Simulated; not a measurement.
## Charge state −1 of V_Ga-H2 in GaAs (F-43m)

One charge state (−1) of a complex in GaAs (F-43m), run in a cell of 64 host atoms with 1 Ga taken out and 2 H put in.

Program: an electronic-structure code. Level of theory: plane-wave PAW DFT, PBE; relaxation and single points of a defect supercell at fixed charge in a uniform background. Results are calculated unless marked as measured.

## Step 1: The starting structure

The cell holds 65 atoms: 31 Ga, 32 As and 2 H. Cell: a = 11.487 Å, b = 11.487 Å, c = 11.487 Å, α = 90.0°, β = 90.0°, γ = 90.0°. It derives from GaAs (space group F-43m). Nearest the centre at fractional (0.500, 0.500, 0.500): H64 at 0.93 Å, H65 at 0.93 Å, As46 at 2.49 Å, As8 at 2.49 Å, As53 at 2.49 Å, As31 at 2.49 Å, Ga19 at 4.06 Å, Ga27 at 4.06 Å. The cell carries charge −1.

Screening for the image-charge correction: ε∞ = 15.80, ε0 = 18.01, from a response run on this crystal (DFPT, PBE) at that run's own cell.

The cell's shortest repeat is 11.5 Å.

## Step 2: Relaxing the atoms, PBE

Each atom starts 0.05 Å or so off its site in a random direction: a symmetric start keeps its symmetry, and would miss off-centre moves and Jahn–Teller distortions. Forces are taken at the zone centre alone. The cell holds 1 electron more than the neutral one, with a uniform background that keeps it neutral on the whole.

The input, qm1.relax_smeared/input.yaml:

```yaml
crystal:
  lattice:
    - [11.48698958, 0.0, 0.0]
    - [0.0, 0.0, -11.48698958]
    - [0.0, 11.48698958, 0.0]
  atoms:
    - { symbol: Ga, position: [0.0, 0.0, 0.0] }
    - { symbol: Ga, position: [0.0, 0.25, 0.25] }
    - { symbol: Ga, position: [0.25, 0.0, 0.25] }
    - { symbol: Ga, position: [0.25, 0.25, 0.0] }
    - { symbol: As, position: [0.125, 0.125, 0.375] }
    - { symbol: As, position: [0.125, 0.375, 0.125] }
    - { symbol: As, position: [0.375, 0.125, 0.125] }
    - { symbol: As, position: [0.375, 0.375, 0.375] }
    - { symbol: Ga, position: [0.0, 0.0, 0.5] }
    - { symbol: Ga, position: [0.0, 0.25, 0.75] }
    - { symbol: Ga, position: [0.25, 0.0, 0.75] }
    - { symbol: Ga, position: [0.25, 0.25, 0.5] }
    - { symbol: As, position: [0.125, 0.125, 0.875] }
    - { symbol: As, position: [0.125, 0.375, 0.625] }
    - { symbol: As, position: [0.375, 0.125, 0.625] }
    - { symbol: As, position: [0.375, 0.375, 0.875] }
    - { symbol: Ga, position: [0.0, 0.5, 0.0] }
    - { symbol: Ga, position: [0.0, 0.75, 0.25] }
    - { symbol: Ga, position: [0.25, 0.5, 0.25] }
    - { symbol: Ga, position: [0.25, 0.75, 0.0] }
    - { symbol: As, position: [0.125, 0.625, 0.375] }
    - { symbol: As, position: [0.125, 0.875, 0.125] }
    - { symbol: As, position: [0.375, 0.625, 0.125] }
    - { symbol: As, position: [0.375, 0.875, 0.375] }
    - { symbol: Ga, position: [0.0, 0.5, 0.5] }
    - { symbol: Ga, position: [0.0, 0.75, 0.75] }
    - { symbol: Ga, position: [0.25, 0.5, 0.75] }
    - { symbol: Ga, position: [0.25, 0.75, 0.5] }
    - { symbol: As, position: [0.125, 0.625, 0.875] }
    - { symbol: As, position: [0.125, 0.875, 0.625] }
    - { symbol: As, position: [0.375, 0.625, 0.625] }
    - { symbol: As, position: [0.375, 0.875, 0.875] }
    - { symbol: Ga, position: [0.5, 0.0, 0.0] }
    - { symbol: Ga, position: [0.5, 0.25, 0.25] }
    - { symbol: Ga, position: [0.75, 0.0, 0.25] }
    - { symbol: Ga, position: [0.75, 0.25, 0.0] }
    - { symbol: As, position: [0.625, 0.125, 0.375] }
    - { symbol: As, position: [0.625, 0.375, 0.125] }
    - { symbol: As, position: [0.875, 0.125, 0.125] }
    - { symbol: As, position: [0.875, 0.375, 0.375] }
    - { symbol: Ga, position: [0.5, 0.0, 0.5] }
    - { symbol: Ga, position: [0.5, 0.25, 0.75] }
    - { symbol: Ga, position: [0.75, 0.0, 0.75] }
    - { symbol: Ga, position: [0.75, 0.25, 0.5] }
    - { symbol: As, position: [0.625, 0.125, 0.875] }
    - { symbol: As, position: [0.625, 0.375, 0.625] }
    - { symbol: As, position: [0.875, 0.125, 0.625] }
    - { symbol: As, position: [0.875, 0.375, 0.875] }
    - { symbol: Ga, position: [0.5, 0.5, 0.0] }
    - { symbol: Ga, position: [0.5, 0.75, 0.25] }
    - { symbol: Ga, position: [0.75, 0.5, 0.25] }
    - { symbol: Ga, position: [0.75, 0.75, 0.0] }
    - { symbol: As, position: [0.625, 0.625, 0.375] }
    - { symbol: As, position: [0.625, 0.875, 0.125] }
    - { symbol: As, position: [0.875, 0.625, 0.125] }
    - { symbol: As, position: [0.875, 0.875, 0.375] }
    - { symbol: Ga, position: [0.5, 0.75, 0.75] }
    - { symbol: Ga, position: [0.75, 0.5, 0.75] }
    - { symbol: Ga, position: [0.75, 0.75, 0.5] }
    - { symbol: As, position: [0.625, 0.625, 0.875] }
    - { symbol: As, position: [0.625, 0.875, 0.625] }
    - { symbol: As, position: [0.875, 0.625, 0.625] }
    - { symbol: As, position: [0.875, 0.875, 0.875] }
    - { symbol: H, position: [0.453034, 0.453034, 0.453034] }
    - { symbol: H, position: [0.453034, 0.546966, 0.546966] }
  host:
    repeats: [2, 2, 2]
    atoms:
      - { symbol: Ga, position: [0.0, 0.0, 0.0] }
      - { symbol: Ga, position: [0.0, 0.5, 0.5] }
      # ... 6 more atoms of the perfect host
total_charge: -1
basis:
  ecutwfc: 420
  xc_grid: 2
hamiltonian:
  xc: pbe
kpoints:
  mp_grid: { grid: [1, 1, 1] }
scf:
  occupations: { method: fermi_dirac, width: 0.01 }
  max_iter: 80
output:
  forces: true
  charged_corrections:
    epsilon: 15.8
    static_epsilon: 18.01
    defect_position: [0.5, 0.5, 0.5]
relax:
  f_tol: 0.01
  max_steps: 80
  random_displacement: { amplitude: 0.05, seed: 3712 }
checkpoint:
  write: "../qm1.relax_smeared.run"
  compress: false
  write_wavefunctions: true
  write_every: 100000
```

On the command line:

```bash
dft run input.yaml --threads 4 --pin off --max-ram 14131MiB --backend cpu --events-out ev --progress --plain --runs-dir out
```

Numbers of over 12 decimals in the logs are rounded to 6 here.

Output:

```text
[... repeated set-up lines and file paths are left out, and long positions are rounded to six places ...]
Engine: dft, aarch64-unknown-linux-gnu
Pseudopotentials: kind: paw
Pseudopotential: Ga, paw, valence charge 13, recommended cutoff 420 eV (normal), Ga.paw
Pseudopotential: As, paw, valence charge 15, recommended cutoff 420 eV (normal), As.paw
Pseudopotential: H, paw, valence charge 1, recommended cutoff 420 eV (normal), H.paw
Functional definition: PBE
  parameter kappa = 0.804
  parameter beta = 0.066725
  exchange = pbe_x(kappa = kappa, mu = beta*pi^2/3)
  correlation = pbe_c(beta = beta)
Crystal: 65 atoms, lattice volume = 1515.719 Å³
Basis set: ecut = 420 eV, 29423 PW (Γ), exchange–correlation on 160×160×160 points (8 copies of the dense FFT grid, shifted against one another)
Bands: 532, of which v1, the nominal top of the filled ones, is band 443 counted from 1 (442 counted from 0)
Symmetry: 1 space group operations
k-points: 1
Non-local potential: Ga, projectors of the file, l = 0: 2, l = 1: 2, l = 2: 3, l = 3: 1
Non-local potential: As, projectors of the file, l = 0: 2, l = 1: 2, l = 2: 3, l = 3: 1
Non-local potential: H, projectors of the file, l = 0: 2, l = 1: 1
PAW form: soft (Blöchl's): semilocal exchange-correlation on the pseudo side does not see the compensation charge
PAW one-centre angular grid: Ga, 590 points (default); XC on 64 Gauss nodes
PAW one-centre angular grid: As, 590 points (default); XC on 64 Gauss nodes
PAW one-centre angular grid: H, 110 points (default); XC on 64 Gauss nodes
Initial density: superposition of atomic densities (neutral atoms scaled as one to the charged cell's electrons: chi_scale 0, normalization atom), corrected by the library's trained network
Initial wavefunctions: pseudopotential atomic-orbital guess
Functional: x = pbe(κ = 0.804, μ = 0.219515), c = pbe(β = 0.066725)
SCF iter   1: F=—  HF=-272707.675511 eV  |F-HF|=—  |Δ(HF+E_count)|=         —  Δρ=5.46e-3  dr2=8.44e-1  ethr=1.77e-3  ⟨swp⟩=6.0  Hψ=1886  notcnv=0
preconditioner: auto → LDOS  [insulator: Δε(μ)=0.090 eV  Ē_g=14.174 eV  σ=0.010 eV  W_gap=0.98  n_scr=388 (ndim 8)  ℏωp=22.7 eV  f_vac=0.102  D(μ)=4.28/eV (n_scr^D=6)  ε∞_Penn≈3.6  β→1.0]
SCF iter   2: F=—  HF=-272707.715665 eV  |F-HF|=—  |Δ(HF+E_count)|=   4.02e-2  Δρ=5.43e-3  dr2=1.36e0  ethr=9.53e-5  ⟨swp⟩=3.0  Hψ=931  notcnv=0  defer=84
SCF iter   3: F=—  HF=-272707.481230 eV  |F-HF|=—  |Δ(HF+E_count)|=   2.34e-1  Δρ=1.08e-3  dr2=3.76e-2  ethr=9.53e-5  ⟨swp⟩=2.0  Hψ=625  notcnv=0  defer=84
SCF iter   4: F=—  HF=-272707.497525 eV  |F-HF|=—  |Δ(HF+E_count)|=   1.63e-2  Δρ=2.16e-3  dr2=3.10e-1  ethr=4.24e-6  ⟨swp⟩=2.0  Hψ=894  notcnv=0  defer=84
SCF iter   5: F=—  HF=-272707.477231 eV  |F-HF|=—  |Δ(HF+E_count)|=   2.03e-2  Δρ=2.71e-4  dr2=3.30e-3  ethr=4.24e-6  ⟨swp⟩=2.0  Hψ=909  notcnv=0  defer=84
SCF iter   6: F=—  HF=-272707.477144 eV  |F-HF|=—  |Δ(HF+E_count)|=   8.65e-5  Δρ=2.61e-4  dr2=3.04e-3  ethr=3.73e-7  ⟨swp⟩=2.0  Hψ=872  notcnv=0  defer=84
SCF iter   7: F=—  HF=-272707.476923 eV  |F-HF|=—  |Δ(HF+E_count)|=   2.21e-4  Δρ=8.78e-5  dr2=3.06e-4  ethr=3.43e-7  ⟨swp⟩=2.0  Hψ=457  notcnv=0  defer=84
SCF iter   8: F=—  HF=-272707.476997 eV  |F-HF|=—  |Δ(HF+E_count)|=   7.31e-5  Δρ=4.24e-5  dr2=6.78e-5  ethr=3.45e-8  ⟨swp⟩=2.0  Hψ=737  notcnv=0  defer=84
SCF iter   9: F=—  HF=-272707.476994 eV  |F-HF|=—  |Δ(HF+E_count)|=   2.52e-6  Δρ=1.20e-5  dr2=5.77e-6  ethr=7.65e-9  ⟨swp⟩=2.0  Hψ=598  notcnv=0  defer=84
SCF iter  10: F=-272707.476994 eV  HF=-272707.476994 eV  |F-HF|=2.63e-8  |Δ(HF+E_count)|=   3.11e-7  Δρ=3.89e-6  dr2=3.67e-7  ethr=2.82e-10  ⟨swp⟩=4.0  Hψ=1428  notcnv=0
SCF 1 converged in 10 iterations: F = -272707.476994 eV  dr2 = 3.67e-7
  greatest PAW one-centre occupation: 0.999 electrons in one spin orbital (limit 2), on the As atom at site 52 (counted from 0), in its partial waves of l = 2
relax step   1: F+E_penalty+E_count = -272707.47699440 eV  Δ(F+E_penalty+E_count) = +0.000e0 eV  max|allowed force component| = 8.181e-1 eV/Å  Δτ_max = 0.0000 Å  (10 SCF iters, dr2 threshold 2.50e-6 eV, accepted)
[... the SCF cycles and remarks between the steps are left out from here to the last step ...]
relax step   2: F+E_penalty+E_count = -272708.48679249 eV  Δ(F+E_penalty+E_count) = -1.010e0 eV  max|allowed force component| = 3.941e-1 eV/Å  Δτ_max = 0.1949 Å  (12 SCF iters, dr2 threshold 4.18e-5 eV, accepted)
relax step   3: F+E_penalty+E_count = -272708.64582016 eV  Δ(F+E_penalty+E_count) = -1.590e-1 eV  max|allowed force component| = 2.647e-1 eV/Å  Δτ_max = 0.1128 Å  (6 SCF iters, dr2 threshold 9.71e-6 eV, accepted)
relax step   4: F+E_penalty+E_count = -272708.71132324 eV  Δ(F+E_penalty+E_count) = -6.550e-2 eV  max|allowed force component| = 1.397e-1 eV/Å  Δτ_max = 0.1512 Å  (6 SCF iters, dr2 threshold 1.63e-5 eV, accepted)
relax step   5: F+E_penalty+E_count = -272708.72498043 eV  Δ(F+E_penalty+E_count) = -1.366e-2 eV  max|allowed force component| = 4.788e-2 eV/Å  Δτ_max = 0.0364 Å  (5 SCF iters, dr2 threshold 5.43e-6 eV, accepted)
relax step   6: F+E_penalty+E_count = -272708.72622902 eV  Δ(F+E_penalty+E_count) = -1.249e-3 eV  max|allowed force component| = 1.121e-2 eV/Å  Δτ_max = 0.0117 Å  (6 SCF iters, dr2 threshold 2.69e-7 eV, accepted)
SCF iter   1: F=—  HF=-272708.726290 eV  |F-HF|=—  |Δ(HF+E_count)|=         —  Δρ=2.22e-4  dr2=3.31e-4  ethr=4.09e-7  ⟨swp⟩=5.0  Hψ=1473  notcnv=0  defer=65
SCF iter   2: F=—  HF=-272708.726231 eV  |F-HF|=—  |Δ(HF+E_count)|=   5.91e-5  Δρ=1.16e-4  dr2=9.11e-5  ethr=3.74e-8  ⟨swp⟩=2.0  Hψ=1051  notcnv=0  defer=69
SCF iter   3: F=—  HF=-272708.726507 eV  |F-HF|=—  |Δ(HF+E_count)|=   2.75e-4  Δρ=1.15e-5  dr2=6.14e-6  ethr=1.03e-8  ⟨swp⟩=2.0  Hψ=891  notcnv=0  defer=69
SCF iter   4: F=—  HF=-272708.726506 eV  |F-HF|=—  |Δ(HF+E_count)|=   5.98e-7  Δρ=6.33e-6  dr2=8.92e-7  ethr=6.93e-10  ⟨swp⟩=2.0  Hψ=892  notcnv=0  defer=69
SCF iter   5: F=-272708.726506 eV  HF=-272708.726506 eV  |F-HF|=1.37e-8  |Δ(HF+E_count)|=   4.47e-8  Δρ=2.15e-6  dr2=9.36e-8  ethr=1.13e-11  ⟨swp⟩=3.0  Hψ=1837  notcnv=0
SCF 7 converged in 5 iterations: F = -272708.726506 eV  dr2 = 9.36e-8
relax step   7: F+E_penalty+E_count = -272708.72650610 eV  Δ(F+E_penalty+E_count) = -2.771e-4 eV  max|allowed force component| = 5.863e-3 eV/Å  Δτ_max = 0.0056 Å  (5 SCF iters, accepted)
NSCF: frozen V_eff on 1 k-points
the band table was solved once a step of the walk had ended and its energy, with any forces and stress, was formed, with the checks that follow a solve (1626 applications of the Hamiltonian). They found nothing against the state; [...]
SCF converged after 5 iterations
Free energy (F): -272708.726506 eV
Harris-Foulkes:  -272708.726506 eV  (|F-HF|=1.37e-8)
Internal energy: -272708.725936 eV  (E = F + TS)
E sigma→0 (E₀):  -272708.726221 eV
Entropy (-TS):   -0.000570 eV (-0.009 meV/atom)
Fermi energy:    7.658564 eV
--- Per-component energies (eV) ---
  E_band       = -10472.008334
  E_kinetic    = 6918.911639
  E_local      = -126780.189023  (includes V_loc(G=0)·N_el)
  E_nonlocal   = -8271.759057
  E_hartree    = 63693.965161
  E_xc         = -4685.569429
  E_vxc        = -4346.365418  (∫ρ·V_xc dr)
  E_paw        = -120414.524196  (= ΣΔE_a)
  E_vpaw       = -5380.542582  (= ΣTr[D̂ρ^β])
  E_aug_tail   = -0.005739  (compensation charges beyond the density's cutoff)
  E_ewald      = -83169.555292
  E_smearing   = -0.000570  (= −TS)
  E_closure    = -0.000000  (closes the sum)
  E_deformation_potential = -13.336241  (in the stress; not in F)
  Σ components = -272708.726506   (vs F -272708.726506, Δ=0.00e0)
--- Forces (eV/Å), atoms counted from 1 ---
  atom   1  Ga    -0.00099273     0.00021395     0.00139388
  atom   2  Ga    -0.00155767    -0.00027723    -0.00004226
  [... 5 atoms left out ...]
  atom   8  As     0.00346370     0.00252080    -0.00350921
  [... 10 atoms left out ...]
  atom  19  Ga    -0.00021418    -0.00196015    -0.00060125
  [... 7 atoms left out ...]
  atom  27  Ga     0.00273533    -0.00013920     0.00153694
  [... 3 atoms left out ...]
  atom  31  As    -0.00028042    -0.00171615     0.00321666
  [... 10 atoms left out ...]
  atom  42  Ga     0.00059090     0.00185821     0.00099901
  [... 1 atom left out ...]
  atom  44  Ga     0.00225070    -0.00263992     0.00002338
  [... 1 atom left out ...]
  atom  46  As    -0.00236782    -0.00078902    -0.00024954
  [... 6 atoms left out ...]
  atom  53  As    -0.00188135     0.00128314     0.00216359
  [... 10 atoms left out ...]
  atom  64  H     -0.00193445    -0.00102841     0.00043725
  atom  65  H      0.00043139     0.00046848     0.00029137
  max |Σ_I F_I| component: 3.21e-5 eV/Å
--- Charged-cell corrections in eV (Makov–Payne, q = -1.000 e, ε = 18.010) ---
  F (periodic)     = -272708.726506  (uncorrected; the corrections below are reported, never added to it)
  E_corr1          = +0.098743  (monopole, q²α_M/2εL)
  F Makov-Payne    = -272708.627763  (F + E_corr1; no measured alignment; for a localised charge, not one spread in a band: unchecked)
  no potential alignment in this run, which stands beside a crystal: run the host's input off dft write-host-input, and read the two finished runs by dft place-levels (neither reads a slab, a wire or a sheet, whose cell leaves a vacuum)
--- Band table (eV) ---
  k-point 0: bands = ["-27.8526", "-27.8524", "-27.8144", "-27.8143", [... 524 left out ...] "13.0660", "13.0727", "13.1069", "13.1227"]
--- Relaxed structure (7 steps of the walk, 7 accepted, 0 SCFs on fresh bases) ---
  F+E_penalty+E_count = -272708.72650610 eV   max|allowed force component| = 5.863e-3 eV/Å
  atoms:
    - { symbol: Ga, position: [0.001404, -0.000198, -0.000160] }
    - { symbol: Ga, position: [0.000112, 0.251380, 0.251418] }
    [... 5 atoms left out ...]
    - { symbol: As, position: [0.363033, 0.360058, 0.360242] }
    [... 10 atoms left out ...]
    - { symbol: Ga, position: [0.248529, 0.502657, 0.243886] }
    [... 7 atoms left out ...]
    - { symbol: Ga, position: [0.248427, 0.496900, 0.755878] }
    [... 3 atoms left out ...]
    - { symbol: As, position: [0.363023, 0.639417, 0.639471] }
    [... 10 atoms left out ...]
    - { symbol: Ga, position: [0.510977, 0.253510, 0.746112] }
    [... 1 atom left out ...]
    - { symbol: Ga, position: [0.746484, 0.256603, 0.507076] }
    [... 1 atom left out ...]
    - { symbol: As, position: [0.613289, 0.385790, 0.613923] }
    [... 6 atoms left out ...]
    - { symbol: As, position: [0.613224, 0.613816, 0.385773] }
    [... 10 atoms left out ...]
    - { symbol: H, position: [0.441347, 0.435074, 0.435450] }
    - { symbol: H, position: [0.441139, 0.564297, 0.564188] }
```

Run time: 1.8 min. Hardware: 4 threads of Arm Neoverse V2, shared host; peak memory 2.5 GiB.

Step by step:

```
step  energy less that of the first step (eV)  largest force component (eV/Å)
   1                                   0.0000                          0.8181
   2                                  -1.0098                          0.3941
   3                                  -1.1688                          0.2647
   4                                  -1.2343                          0.1397
   5                                  -1.2480                          0.0479
   6                                  -1.2492                          0.0112
   7                                  -1.2495                          0.0059
```

The atoms that moved most (Å, from the sites as typed, ahead of the random displacement, the mean shift of all atoms taken out):

```
atom      dx      dy      dz  length
 H64  -0.137  -0.200   0.204   0.317
 H65  -0.139   0.200  -0.202   0.316
 As8  -0.140  -0.168   0.169   0.276
As31  -0.140   0.168  -0.168   0.276
As46  -0.137  -0.125  -0.127   0.225
As53  -0.138   0.125   0.126   0.225
Ga42   0.123  -0.043  -0.043   0.137
Ga50   0.123   0.042   0.042   0.137
```

The largest force component ends at 0.0059 eV/Å, within the tolerance of 0.01 eV/Å. The energy fell by 1.25 eV, counted from the randomly displaced start.

The atoms nearest to the centre after the run:

```
atom  distance (Å)
 H65         1.244
 H64         1.249
As53         2.263
As46         2.264
As31         2.758
 As8         2.763
Ga59         3.976
Ga58         3.979
Ga51         3.980
Ga44         3.980
Ga50         4.003
Ga42         4.003
```

Neighbours of the added atoms: H64: As8 1.52, H65 2.10, As46 2.90 Å; H65: As31 1.52, H64 2.10, As53 2.90 Å.

(Part 1 of 2 ends here.)

[Logs are printed without paths, hosts, clocks, repeated set-up lines and the standing remarks that a program may print on its own settings, such as how far it seeks lower states.]

[Hosts, paths, dates, database ids (printed as entryN), source tags and the programs' standing remarks are cut or masked in the printed files.]

[A defect's name tells the site on which it was built; relaxed atoms can leave that site.]

[For some hosts the program warned that the k-mesh of the response run may be too coarse for force constants and the static dielectric constant; such warnings are not shown here.]
